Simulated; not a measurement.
## Lattice dynamics of CuCl (Nantokite, F-43m)

Aim: the vibrations of CuCl (Nantokite, F-43m), their spectra, and whether the structure is stable.

Calculated with an electronic-structure code; DFT PBE, scalar-relativistic, plane waves, PAW.

The database entry behind the starting cell differs from later determinations by our own check (0.1 to 0.3 % short, probably kX units), so it need not match the best structure at ambient conditions.

### Step 1. Starting point

It takes space group F-43m (No. 216, cubic). Conventional cell: a = 5.406 Å, b = 5.406 Å, c = 5.406 Å, α = 90.00°, β = 90.00°, γ = 90.00°. Nearest to Cu lie 4 Cl at 2.34 Å. Nearest to Cl lie 4 Cu at 2.34 Å. Farther neighbours and most contacts between anions are not listed.

As a file:

```cif
data_structure
_symmetry_space_group_name_H-M 'P 1'
_symmetry_Int_Tables_number 1
_cell_length_a 3.8224
_cell_length_b 3.8224
_cell_length_c 3.8224
_cell_angle_alpha 60.000
_cell_angle_beta 60.000
_cell_angle_gamma 60.000
_cell_volume 39.49
loop_
_atom_site_label
_atom_site_type_symbol
_atom_site_fract_x
_atom_site_fract_y
_atom_site_fract_z
_atom_site_occupancy
Cu1 Cu 0.00000 0.00000 0.00000 1
Cl2 Cl 0.25000 0.25000 0.25000 1
```

### Step 2. Bringing the structure to rest

The cell and atoms are relaxed, since residual forces and stress would shift the frequencies.

The input, input.yaml:

```yaml
crystal:
  lattice:
    - [0.0, 2.70285, 2.70285]
    - [2.70285, 0.0, 2.70285]
    - [2.70285, 2.70285, 0.0]
  atoms:
    - { symbol: Cu, position: [0.0, 0.0, 0.0] }
    - { symbol: Cl, position: [0.25, 0.25, 0.25] }
kpoints:
  mp_grid: { grid: [10, 10, 10] }
hamiltonian:
  xc: pbe
scf:
  occupations: { method: gaussian, width: 0.02 }
output:
  forces: true
  stress: true
  eigenvalues: true
relax:
  adjacent_minimum: "off"
  f_tol: 0.005
  max_steps: 80
  cell: { stress_tol: 0.05 }
```

Run with:

```bash
dft run input.yaml --threads 4 --pin off --max-ram 7168MiB --backend cpu --events-out ev --progress --plain --runs-dir out
```

Numbers of over 12 decimals in the logs are rounded to 6 here.

What it wrote:

```text
Engine: dft, aarch64-unknown-linux-gnu
Pseudopotentials: kind: paw
Pseudopotential: Cu, paw, valence charge 19, recommended cutoff 420 eV (normal), Cu.paw
Pseudopotential: Cl, paw, valence charge 7, recommended cutoff 420 eV (normal), Cl.paw
Functional definition: PBE
  parameter kappa = 0.804
  parameter beta = 0.066725
  exchange = pbe_x(kappa = kappa, mu = beta*pi^2/3)
  correlation = pbe_c(beta = beta)
Crystal: 2 atoms, lattice volume = 39.491 Å³
Basis set: ecut = 420 eV, 749 PW (Γ), exchange–correlation on 54×54×54 points (8 copies of the dense FFT grid, shifted against one another)
Bands: 17, of which v1, the nominal top of the filled ones, is band 13 counted from 1 (12 counted from 0)
Symmetry: 24 space group operations
Space group: F-43m (ITA 216), of the structure as read, at distance tolerance 3.4e-5 Å
k-points: 47 of 1000 (time reversal used)
Non-local potential: Cu, projectors of the file, l = 0: 3, l = 1: 2, l = 2: 3, l = 3: 1
Non-local potential: Cl, projectors of the file, l = 0: 2, l = 1: 2, l = 2: 2
PAW form: soft (Blöchl's): semilocal exchange-correlation on the pseudo side does not see the compensation charge
PAW one-centre angular grid: Cu, 590 points (default); XC on 64 Gauss nodes
PAW one-centre angular grid: Cl, 110 points (default); XC on 64 Gauss nodes
Initial density: superposition of atomic densities (neutral atoms: chi_scale 0, normalization atom), corrected by the library's trained network
Initial wavefunctions: pseudopotential atomic-orbital guess
Functional: x = pbe(κ = 0.804, μ = 0.219515), c = pbe(β = 0.066725)
SCF iter   1: F=—  HF=-7705.429808 eV  |F-HF|=—  |Δ(HF+E_count)|=         —  Δρ=4.70e-4  dr2=3.76e-5  ethr=1.77e-3  ⟨swp⟩=5.9  Hψ=4132  notcnv=0
preconditioner: auto → none  [insulator: Δε(μ)=0.541 eV  Ē_g=10.424 eV  σ=0.020 eV  W_gap=1.00  n_scr=14 (ndim 8)  ℏωp=25.1 eV  f_vac=0.145  D(μ)=0.00/eV (n_scr^D=0)  ε∞_Penn≈6.8]
SCF iter   2: F=—  HF=-7705.430164 eV  |F-HF|=—  |Δ(HF+E_count)|=   3.56e-4  Δρ=4.74e-4  dr2=5.09e-5  ethr=1.45e-7  ⟨swp⟩=3.0  Hψ=2250  notcnv=0
SCF iter   3: F=—  HF=-7705.430196 eV  |F-HF|=—  |Δ(HF+E_count)|=   3.29e-5  Δρ=5.26e-4  dr2=6.22e-5  ethr=1.45e-7  ⟨swp⟩=2.0  Hψ=1410  notcnv=0
SCF iter   4: F=—  HF=-7705.430194 eV  |F-HF|=—  |Δ(HF+E_count)|=   2.32e-6  Δρ=1.36e-4  dr2=3.95e-6  ethr=1.45e-7  ⟨swp⟩=2.0  Hψ=1053  notcnv=0
SCF iter   5: F=—  HF=-7705.430198 eV  |F-HF|=—  |Δ(HF+E_count)|=   3.90e-6  Δρ=6.73e-5  dr2=1.13e-6  ethr=1.52e-8  ⟨swp⟩=2.0  Hψ=1134  notcnv=0
SCF iter   6: F=-7705.430198 eV  HF=-7705.430198 eV  |F-HF|=1.52e-8  |Δ(HF+E_count)|=   1.74e-7  Δρ=6.69e-6  dr2=9.58e-9  ethr=3.85e-10  ⟨swp⟩=3.0  Hψ=3147  notcnv=0
SCF 1 converged in 6 iterations: F = -7705.430198 eV  dr2 = 9.58e-9
  greatest PAW one-centre occupation: 1.000 electrons in one spin orbital (limit 2), on the Cu atom at site 0 (counted from 0), in its partial waves of l = 0
relax step   1: F+E_penalty+E_count = -7705.43019789 eV  Δ(F+E_penalty+E_count) = +0.000e0 eV  max|allowed force component| = 5.320e-17 eV/Å  Δτ_max = 0.0000 Å  P = +0.508 GPa  Ω = 39.491 Å³  (6 SCF iters, dr2 threshold 1.00e-7 eV, accepted)
Crystal: 2 atoms, lattice volume = 39.647 Å³
Initial density: handed on by an earlier stage of this run
Initial wavefunctions: those handed on with the density
iter 1 solved again at ethr=3.49e-8 eV; its pass at ethr=3.10e-3 eV (dr2=9.07e-6 eV) is discarded
SCF iter   1: F=—  HF=-7705.430555 eV  |F-HF|=—  |Δ(HF+E_count)|=         —  Δρ=2.45e-4  dr2=1.10e-5  ethr=3.49e-8  ⟨swp⟩=2.0  Hψ=4563  notcnv=0
preconditioner: auto → none  [insulator: Δε(μ)=0.539 eV  Ē_g=10.406 eV  σ=0.020 eV  W_gap=1.00  n_scr=14 (ndim 8)  ℏωp=25.0 eV  f_vac=0.145  D(μ)=0.00/eV (n_scr^D=0)  ε∞_Penn≈6.8]
SCF iter   2: F=—  HF=-7705.430542 eV  |F-HF|=—  |Δ(HF+E_count)|=   1.29e-5  Δρ=9.29e-5  dr2=3.69e-6  ethr=3.49e-8  ⟨swp⟩=2.7  Hψ=1339  notcnv=0
SCF iter   3: F=—  HF=-7705.430542 eV  |F-HF|=—  |Δ(HF+E_count)|=   3.24e-7  Δρ=1.50e-4  dr2=4.55e-6  ethr=1.42e-8  ⟨swp⟩=2.0  Hψ=1365  notcnv=0
SCF iter   4: F=-7705.430541 eV  HF=-7705.430541 eV  |F-HF|=3.76e-9  |Δ(HF+E_count)|=   7.97e-7  Δρ=5.58e-6  dr2=9.42e-9  ethr=7.69e-10  ⟨swp⟩=3.1  Hψ=3166  notcnv=0
SCF 2 converged in 4 iterations: F = -7705.430541 eV  dr2 = 9.42e-9
relax step   2: F+E_penalty+E_count = -7705.43054120 eV  Δ(F+E_penalty+E_count) = -3.433e-4 eV  max|allowed force component| = 2.313e-17 eV/Å  Δτ_max = 0.0000 Å  P = +0.309 GPa  Ω = 39.647 Å³  energy of the carried Pulay correction = -5.437e-5 eV  (4 SCF iters, dr2 threshold 2.00e-7 eV, accepted)
Crystal: 2 atoms, lattice volume = 39.891 Å³
iter 1 solved again at ethr=8.41e-8 eV; its pass at ethr=3.10e-3 eV (dr2=2.19e-5 eV) is discarded
SCF iter   1: F=—  HF=-7705.430713 eV  |F-HF|=—  |Δ(HF+E_count)|=         —  Δρ=3.73e-4  dr2=2.59e-5  ethr=8.41e-8  ⟨swp⟩=2.0  Hψ=4652  notcnv=0
preconditioner: auto → none  [insulator: Δε(μ)=0.529 eV  Ē_g=10.374 eV  σ=0.020 eV  W_gap=1.00  n_scr=14 (ndim 8)  ℏωp=24.9 eV  f_vac=0.149  D(μ)=0.00/eV (n_scr^D=0)  ε∞_Penn≈6.8]
SCF iter   2: F=—  HF=-7705.430698 eV  |F-HF|=—  |Δ(HF+E_count)|=   1.43e-5  Δρ=1.26e-4  dr2=7.43e-6  ethr=8.41e-8  ⟨swp⟩=2.6  Hψ=1286  notcnv=0
SCF iter   3: F=—  HF=-7705.430698 eV  |F-HF|=—  |Δ(HF+E_count)|=   1.90e-8  Δρ=2.45e-4  dr2=1.23e-5  ethr=2.86e-8  ⟨swp⟩=2.1  Hψ=1390  notcnv=0
SCF iter   4: F=-7705.430696 eV  HF=-7705.430696 eV  |F-HF|=1.35e-10  |Δ(HF+E_count)|=   2.26e-6  Δρ=7.95e-6  dr2=1.86e-8  ethr=7.69e-10  ⟨swp⟩=3.9  Hψ=3441  notcnv=0
SCF 3 converged in 4 iterations: F = -7705.430696 eV  dr2 = 1.86e-8
relax step   3: F+E_penalty+E_count = -7705.43069618 eV  Δ(F+E_penalty+E_count) = -1.550e-4 eV  max|allowed force component| = 2.082e-17 eV/Å  Δτ_max = 0.0000 Å  P = +0.007 GPa  Ω = 39.891 Å³  energy of the carried Pulay correction = -1.392e-4 eV  (4 SCF iters, dr2 threshold 2.00e-7 eV, accepted)
Initial wavefunctions: pseudopotential atomic-orbital guess (no wavefunctions were taken with the density)
iter 1 solved again at ethr=3.00e-7 eV; its pass at ethr=3.10e-3 eV (dr2=7.80e-5 eV) is discarded
SCF iter   1: F=—  HF=-7705.430265 eV  |F-HF|=—  |Δ(HF+E_count)|=         —  Δρ=2.06e-4  dr2=4.35e-7  ethr=3.00e-7  ⟨swp⟩=3.0  Hψ=6225  notcnv=0
preconditioner: auto → none  [insulator: Δε(μ)=0.527 eV  Ē_g=10.374 eV  σ=0.020 eV  W_gap=1.00  n_scr=14 (ndim 8)  ℏωp=24.9 eV  f_vac=0.148  D(μ)=0.00/eV (n_scr^D=0)  ε∞_Penn≈6.8]
SCF iter   2: F=—  HF=-7705.430686 eV  |F-HF|=—  |Δ(HF+E_count)|=   4.21e-4  Δρ=1.04e-4  dr2=1.63e-7  ethr=1.67e-9  ⟨swp⟩=2.0  Hψ=1211  notcnv=0
SCF iter   3: F=—  HF=-7705.430827 eV  |F-HF|=—  |Δ(HF+E_count)|=   1.40e-4  Δρ=3.66e-5  dr2=3.05e-7  ethr=6.27e-10  ⟨swp⟩=2.0  Hψ=1211  notcnv=0
SCF iter   4: F=—  HF=-7705.430827 eV  |F-HF|=—  |Δ(HF+E_count)|=   9.04e-7  Δρ=1.40e-5  dr2=1.09e-8  ethr=6.27e-10  ⟨swp⟩=3.0  Hψ=1401  notcnv=0
SCF iter   5: F=—  HF=-7705.430829 eV  |F-HF|=—  |Δ(HF+E_count)|=   1.90e-6  Δρ=2.85e-6  dr2=3.74e-10  ethr=4.18e-11  ⟨swp⟩=2.1  Hψ=1184  notcnv=0
SCF iter   6: F=—  HF=-7705.430829 eV  |F-HF|=—  |Δ(HF+E_count)|=   1.00e-7  Δρ=4.49e-7  dr2=3.89e-11  ethr=1.44e-12  ⟨swp⟩=2.0  Hψ=1122  notcnv=0
SCF iter   7: F=-7705.430829 eV  HF=-7705.430829 eV  |F-HF|=9.09e-13  |Δ(HF+E_count)|=   1.65e-9  Δρ=1.30e-7  dr2=4.91e-12  ethr=1.00e-12  ⟨swp⟩=6.0  Hψ=3400  notcnv=0
SCF 4 converged in 7 iterations: F = -7705.430829 eV  dr2 = 4.91e-12
relax step   4: F+E_penalty+E_count = -7705.43082948 eV  Δ(F+E_penalty+E_count) = -1.333e-4 eV  max|allowed force component| = 3.469e-17 eV/Å  Δτ_max = 0.0000 Å  P = +0.004 GPa  Ω = 39.891 Å³  stress off target by 3.79e-3 GPa  SCF on the basis re-selected at this cell (its energy is not comparable with the rows above)  (7 SCF iters)
basis re-selected at this cell: Δ(F+E_penalty+E_count) = -1.333e-4 eV, ΔP = -0.003 GPa vs the last step (what re-selecting the basis moved, of the pressure what is left beyond the Pulay correction that the steps carried, after the strain that the cell walked since its last selection, with what the two solves' SCF thresholds leave and, on support functions, any second-order correction that the steps lacked; it is no m [...]
SCF converged after 7 iterations
Free energy (F): -7705.430829 eV
Harris-Foulkes:  -7705.430829 eV  (|F-HF|=9.09e-13)
Internal energy: -7705.430829 eV  (E = F + TS)
E sigma→0 (E₀):  -7705.430829 eV
Fermi energy:    7.544383 eV
--- Per-component energies (eV) ---
  E_band       = -520.446087
  E_kinetic    = 461.870140
  E_local      = -5880.250098  (includes V_loc(G=0)·N_el)
  E_nonlocal   = 436.815148
  E_hartree    = 2586.581807
  E_xc         = -193.857041
  E_vxc        = -233.867369  (∫ρ·V_xc dr)
  E_paw        = -2338.156895  (= ΣΔE_a)
  E_vpaw       = -478.177696  (= ΣTr[D̂ρ^β])
  E_aug_tail   = 0.000380  (compensation charges beyond the density's cutoff)
  E_ewald      = -2778.434270
  E_smearing   = -0.000000  (= −TS)
  E_closure    = -0.000000  (closes the sum)
  Σ components = -7705.430829   (vs F -7705.430829, Δ=0.00e0)
--- Forces (eV/Å), atoms counted from 1 ---
  atom   1  Cu    -0.00000000     0.00000000    -0.00000000
  atom   2  Cl    -0.00000000     0.00000000     0.00000000
  max |Σ_I F_I| component: 2.08e-16 eV/Å
--- Stress (GPa, compression-positive) ---
        0.003789      -0.000000      -0.000000
       -0.000000       0.003789       0.000000
       -0.000000       0.000000       0.003789
  P = ⅓ Tr σ = 0.0038 GPa (0.038 kbar)
--- Band table (eV; the first three rows and the last of 47) ---
  k-point 0: bands = [... 9 lower, 5.8168, 7.2806, 7.2806, 7.2806, 7.8074, 13.9318, 13.9318, 13.9318]
  k-point 1: bands = [... 9 lower, 5.8106, 7.0078, 7.2341, 7.2341, 8.2767, 13.6970, 14.0636, 14.0636]
  k-point 2: bands = [... 9 lower, 5.8044, 6.6371, 7.1099, 7.1099, 9.0783, 13.3409, 14.3335, 14.3335]
  k-point 46: bands = [... 9 lower, 5.7376, 5.9882, 6.1840, 6.4901, 12.0608, 12.3523, 15.0216, 15.1537]
--- Relaxed structure (3 steps of the walk, 3 accepted, 1 SCFs on fresh bases) ---
  F+E_penalty+E_count = -7705.43082948 eV   max|allowed force component| = 3.469e-17 eV/Å   (the final SCF, on the basis selected at the relaxed cell)
  cell:  # Å, volume = 39.8915 Å³
    - [0, 2.711961, 2.711961]
    - [2.711961, 0, 2.711961]
    - [2.711961, 2.711961, 0]
  atoms:
    - { symbol: Cu, position: [0, 0, 0] }
    - { symbol: Cl, position: [0.25, 0.25, 0.25] }
```

Run time: 3.9 s. Hardware: 4 threads of Arm Neoverse V1, shared host; peak memory 0.35 GiB; 14 s of CPU time.

The steps of the relaxation:

```csv
step,energy less that of the first step (eV),largest force component (eV/Å),pressure (GPa),volume (Å³)
1,0.0000,0.0000,0.51,39.49
2,-0.0003,0.0000,0.31,39.65
3,-0.0005,0.0000,0.01,39.89
4*,-0.0006,0.0000,0.00,39.89
```

Relaxation steps marked * repeat the geometry before them on a plane-wave basis chosen anew for their cell, so energy and pressure can jump there.

The run keeps the 24 symmetry operations that it works with, so distortions that break them were not tested.

```csv
"conventional cell, symmetrised",before,after,change
a (Å),5.406,5.424,+0.3 %
b (Å),5.406,5.424,+0.3 %
c (Å),5.406,5.424,+0.3 %
volume (Å³/atom),19.75,19.95,+1.0 %
```

Final coordinates:

```cif
data_structure
_symmetry_space_group_name_H-M 'P 1'
_symmetry_Int_Tables_number 1
_cell_length_a 3.8353
_cell_length_b 3.8353
_cell_length_c 3.8353
_cell_angle_alpha 60.000
_cell_angle_beta 60.000
_cell_angle_gamma 60.000
_cell_volume 39.89
loop_
_atom_site_label
_atom_site_type_symbol
_atom_site_fract_x
_atom_site_fract_y
_atom_site_fract_z
_atom_site_occupancy
Cu1 Cu 0.00000 0.00000 0.00000 1
Cl2 Cl 0.25000 0.25000 0.25000 1
```

Numbers from this step:

| Quantity | Value |
| --- | --- |
| pressure | 0.003789 GPa |
| gap on the k-mesh | 0.5268 eV |
| volume per atom | 19.95 Å³ |
| direct gap on mesh | 0.5268 eV |

In this step the volume went from 19.75 to 19.95 Å³/atom.

### Step 3. Tight relaxation

Phonons need a cell at rest on their own settings, so the relaxation is repeated with tight tolerances on forces and stress on the k mesh and occupations of the first response run.

The input, input.yaml:

```yaml
crystal:
  lattice:
    - [0.0, 2.7119607883, 2.7119607883]
    - [2.7119607883, 0.0, 2.7119607883]
    - [2.7119607883, 2.7119607883, 0.0]
  atoms:
    - { symbol: Cu, position: [0.0, 0.0, 0.0] }
    - { symbol: Cl, position: [0.25, 0.25, 0.25] }
kpoints:
  mp_grid: { grid: [12, 12, 12] }
hamiltonian:
  xc: pbe
scf:
  occupations: { method: fixed }
output:
  forces: true
  stress: true
  eigenvalues: true
relax:
  adjacent_minimum: "off"
  f_tol: 0.001
  max_steps: 60
  cell: { stress_tol: 0.01 }
```

What it wrote:

```text
[...]
Crystal: 2 atoms, lattice volume = 39.891 Å³
Basis set: ecut = 420 eV, 749 PW (Γ), exchange–correlation on 54×54×54 points (8 copies of the dense FFT grid, shifted against one another)
Bands: 17, of which v1, the nominal top of the filled ones, is band 13 counted from 1 (12 counted from 0)
Symmetry: 24 space group operations
[...]
k-points: 72 of 1728 (time reversal used)
[...]
k-point 71: bands = [... 9 lower, 5.7263, 5.9882, 6.1826, 6.5097, 12.3193, 12.4404, 14.6527, 15.0488]
--- Relaxed structure (1 steps of the walk, 1 accepted, 1 SCFs on fresh bases) ---
[...]
cell:  # Å, volume = 39.8915 Å³
    - [0.0, 2.7119607883, 2.7119607883]
    - [2.7119607883, 0.0, 2.7119607883]
    - [2.7119607883, 2.7119607883, 0.0]
  atoms:
    - { symbol: Cu, position: [0.0, 0.0, 0.0] }
    - { symbol: Cl, position: [0.25, 0.25, 0.25] }
[key lines of the parts left out:]
SCF converged after 7 iterations
Free energy (F): -7705.430862 eV
Fermi energy:    7.280434 eV
P = ⅓ Tr σ = 0.0035 GPa (0.035 kbar)
```

Run time: 3.1 s. Hardware: 4 threads; peak memory 0.38 GiB.

Little changed from the start: no atom moved by 0.005 Å and no cell edge by 0.1 %.

Numbers from this step:

| Quantity | Value |
| --- | --- |
| pressure | 0.003453 GPa |
| gap on the k-mesh | 0.5269 eV |
| direct gap on mesh | 0.5269 eV |

The forces vanish by symmetry and the pressure is 0.003 GPa, within the tolerances set. The cell now holds 19.95 Å³/atom.

[end of part 1 of 2]

[Logs are printed without paths, hosts, clocks, repeated set-up lines and the standing remarks that a program may print on its own settings, such as how far it seeks lower states.]

[Hosts, paths, dates, database ids (printed as entryN), source tags and the programs' standing remarks are cut or masked in the printed files.]
